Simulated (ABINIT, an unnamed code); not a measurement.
# A GW run on TlSe (I4/mcm) in ABINIT, with inputs changed, part 2 of 2

What do changed inputs do to GW on TlSe (I4/mcm)?

ABINIT 10.8.3; LDA and many-body steps on it, plane waves. Known limits of the many-body steps: not at the basis limit; model gap, bands may invert with spin-orbit coupling; no spin-orbit coupling; coarse k mesh.

So far. Step 2 (Screening, 2×2×2 mesh, 236 bands, screening to 141.5 eV): Local fields lower ε∞ by 15 %. On a Γ-centred mesh this coarse the value itself is usually too large, while a short band sum pulls it down. Step 3 (Base): The gap on the mesh goes from 0.45 eV to 0.79 eV, a correction of +0.34 eV.

## Step 5: Point off the mesh

Level of this step: G0W0 on LDA, plane waves, norm-conserving pseudopotentials (ABINIT).

run.abi

```
acell 3*1.0 Angstrom
rprim 
  -4.010000000000 4.010000000000 3.485500000000
  4.010000000000 -4.010000000000 3.485500000000
  4.010000000000 4.010000000000 -3.485500000000
ntypat 2
znucl 81 34
natom 8
typat 1 1 1 1 2 2 2 2
xred 
  0.250000000000 0.250000000000 0.000000000000
  0.750000000000 0.750000000000 0.000000000000
  0.750000000000 0.250000000000 0.500000000000
  0.250000000000 0.750000000000 0.500000000000
  0.678400000000 0.178400000000 0.856800000000
  0.178400000000 0.321600000000 0.500000000000
  0.321600000000 0.821600000000 0.143200000000
  0.821600000000 0.678400000000 0.500000000000
pp_dirpath "pseudos"
pseudos "Tl.upf, Se.upf"
ecut 48
ngkpt 2 2 2
nshiftk 1
shiftk 0 0 0
kptopt 1
chksymbreak 0
istwfk *1
occopt 1
irdwfk 1
optdriver 4
nband 236
gwcalctyp 0
ecutsigx 48
symsigma 1
nkptgw 1
kptgw 
  0.137 0.291 0
bdgw 
  90 91
ecuteps 5.2
irdscr 1
ppmodel 1
indata_prefix "in"
outdata_prefix "out"
tmpdata_prefix "tmp"
```

The run is started by

```console
$ OMP_NUM_THREADS=1 mpirun -n 16 abinit run.abi > log
```

What it wrote:

```text
.Version 10.8.3 of ABINIT. v10.8.2 released Aug 2026.

 Symmetries : space group I4/m c m (#140); Bravais tI (body-center tetrag.)
================================================================================
 Values of the parameters that define the memory need of the present run
     intxc =       0    ionmov =       0      iscf =       7    lmnmax =       6
     lnmax =       6     mgfft =      80  mpssoang =       3    mqgrid =    3343
     natom =       8  nloc_mem =       1    nspden =       1   nspinor =       1
    nsppol =       1      nsym =      16    n1xccc =    2501    ntypat =       2
    occopt =       1   xclevel =       1
-    mband =         236        mffmem =           1         mkmem =           1
       mpw =       24073          nfft =      512000          nkpt =           4
================================================================================
  Rough estimation (10% accuracy) of disk space for files :
================================================================================

--------------------------------------------------------------------------------
------------- Echo of variables that govern the present computation ------------
--------------------------------------------------------------------------------
 -outvars: echo values of preprocessed input variables --------
            acell      1.8897261259E+00  1.8897261259E+00  1.8897261259E+00 Bohr

             bdgw          90      91
      chksymbreak           0
             ecut      4.80000000E+01 Hartree
          ecuteps      5.20000000E+00 Hartree
         ecutsigx      4.80000000E+01 Hartree
          ecutwfn      4.80000000E+01 Hartree
-          fftalg         312
           irdscr           1
           irdwfk           1

              ixc       -1012
[...]
--- Pseudopotential description ------------------------------------------------
- Tl Generated using ONCVPSP code by D. R. Hamann
- 81.00000  21.00000  180309                  znucl, zion, pspdat
12 -1012 2 -1 1936                            pspcod,pspxc,lmax,lloc,mmax
     nproj     2     2     2
  pspatm : epsatm=   25.97486215
         --- l  ekb(1:nproj) -->
[...]
pspatm: atomic psp has been read  and splines computed

- Se Generated using ONCVPSP code by D. R. Hamann
- 34.00000  24.00000  180309                  znucl, zion, pspdat
12 -1012 2 -1 1198                            pspcod,pspxc,lmax,lloc,mmax
     nproj     2     2     2
  pspatm : epsatm=   25.89836092
         --- l  ekb(1:nproj) -->
[...]
1   -7.368149   -2.477856
             2  -10.200299   -4.476278
 pspatm: atomic psp has been read  and splines computed

   3.73487206E+04                                ecore*ucvol(ha*bohr**3)
--------------------------------------------------------------------------------

 ==== K-mesh for the wavefunctions ====
 Number of points in the irreducible wedge :     4
 Reduced coordinates and weights :

     1)     0.00000000E+00  0.00000000E+00  0.00000000E+00       0.12500
     2)     5.00000000E-01  0.00000000E+00  0.00000000E+00       0.50000
     3)     5.00000000E-01  5.00000000E-01  0.00000000E+00       0.25000
     4)     5.00000000E-01  5.00000000E-01  5.00000000E-01       0.12500

 Together with 16 symmetry operations and time-reversal symmetry
 yields     8 points in the full Brillouin Zone.

--- !ERROR
message: |
    k-point [ 1.3700E-01,  2.9100E-01,  0.0000E+00]  not in the list of k points treated in the preparatory SCF run.
     Change kptgw, or shiftk of previous run.

--- !ERROR
message: |
    k-point [ 1.3700E-01,  2.9100E-01,  0.0000E+00]  not in the list of k points treated in the preparatory SCF run.
     Change kptgw, or shiftk of previous run.

--- from the log ---
k-point [ 1.3700E-01,  2.9100E-01,  0.0000E+00]  not in the list of k points treated in the preparatory SCF run.
     Change kptgw, or shiftk of previous run.
```

The run stopped with an error.

The program's words: k-point [ 1.3700E-01,  2.9100E-01,  0.0000E+00]  not in the list of k points treated in the preparatory SCF run. Change kptgw, or shiftk of previous run.

The fault put into this input: point off the mesh.

## Step 6: The runs together

```tsv
run	mesh	bands	screening cutoff (eV)	DFT gap (eV)	gap on the mesh (eV)	direct (eV)	ε∞ used
base	2×2×2	236	141.5	0.448	0.788	0.788	11.06
scissors in G	2×2×2	236	141.5	0.448	0.870	0.870	11.06
```

## Step 7: Results

```yaml
base: 0.788 eV
scissors_in_g: 0.870 eV
known_limits: not at the basis limit; model gap, bands may invert with spin-orbit coupling; no spin-orbit coupling; coarse k mesh
```

**Reading.** Scissors in G: +0.082 eV against base (keys changed: mbpt_sciss). Bands and cutoff are finite, so the gap is not at the basis limit. The miss can reach some tenths of an eV and take either sign; the mesh is an error of its own. In the G0W0 runs levels were corrected at 2 k points alone, so a gap called «on the mesh» is the least over those, and an edge elsewhere would be missed. A denser mesh or path gives a starting gap of 0.39 eV: the GW mesh misses a band edge, so its gaps are not the fundamental one. The 2×2×2 mesh is coarse for this cell, which bears on the long-range parts of exchange and screening. Where an edge is built on 6p states of lead, bismuth or thallium, scalar-relativistic gaps usually stand too wide, by a few tenths to over one eV. With atoms this heavy and so narrow a gap, spin-orbit coupling can invert the bands. These scalar-relativistic gaps are then model values, not to be set against experiment, and a spin-orbit change taken from DFT can't simply be added.

[Paths, hosts, dates, memory and timing lines, banners, echoed tables and standing remarks are left out of the program output.]

[Logs are printed without paths, hosts, clocks, repeated set-up lines and the standing remarks that a program may print on its own settings, such as how far it seeks lower states.]

[Runs of the session that timed out or met a known fault of the program may be left out.]

[Hosts, paths, dates, database ids (printed as entryN), source tags and the programs' standing remarks are cut or masked in the printed files.]

[G0W0 gaps are taken among the corrected bands and points alone; a level outside them can change the order at an edge.]

[Where the unnamed code stands beside ABINIT at settings called matched, ABINIT's density can come from a denser mesh and the files from another edition; pairs whose starting gaps differed by over 0.03 eV were left out, so agreement reads better than it is.]
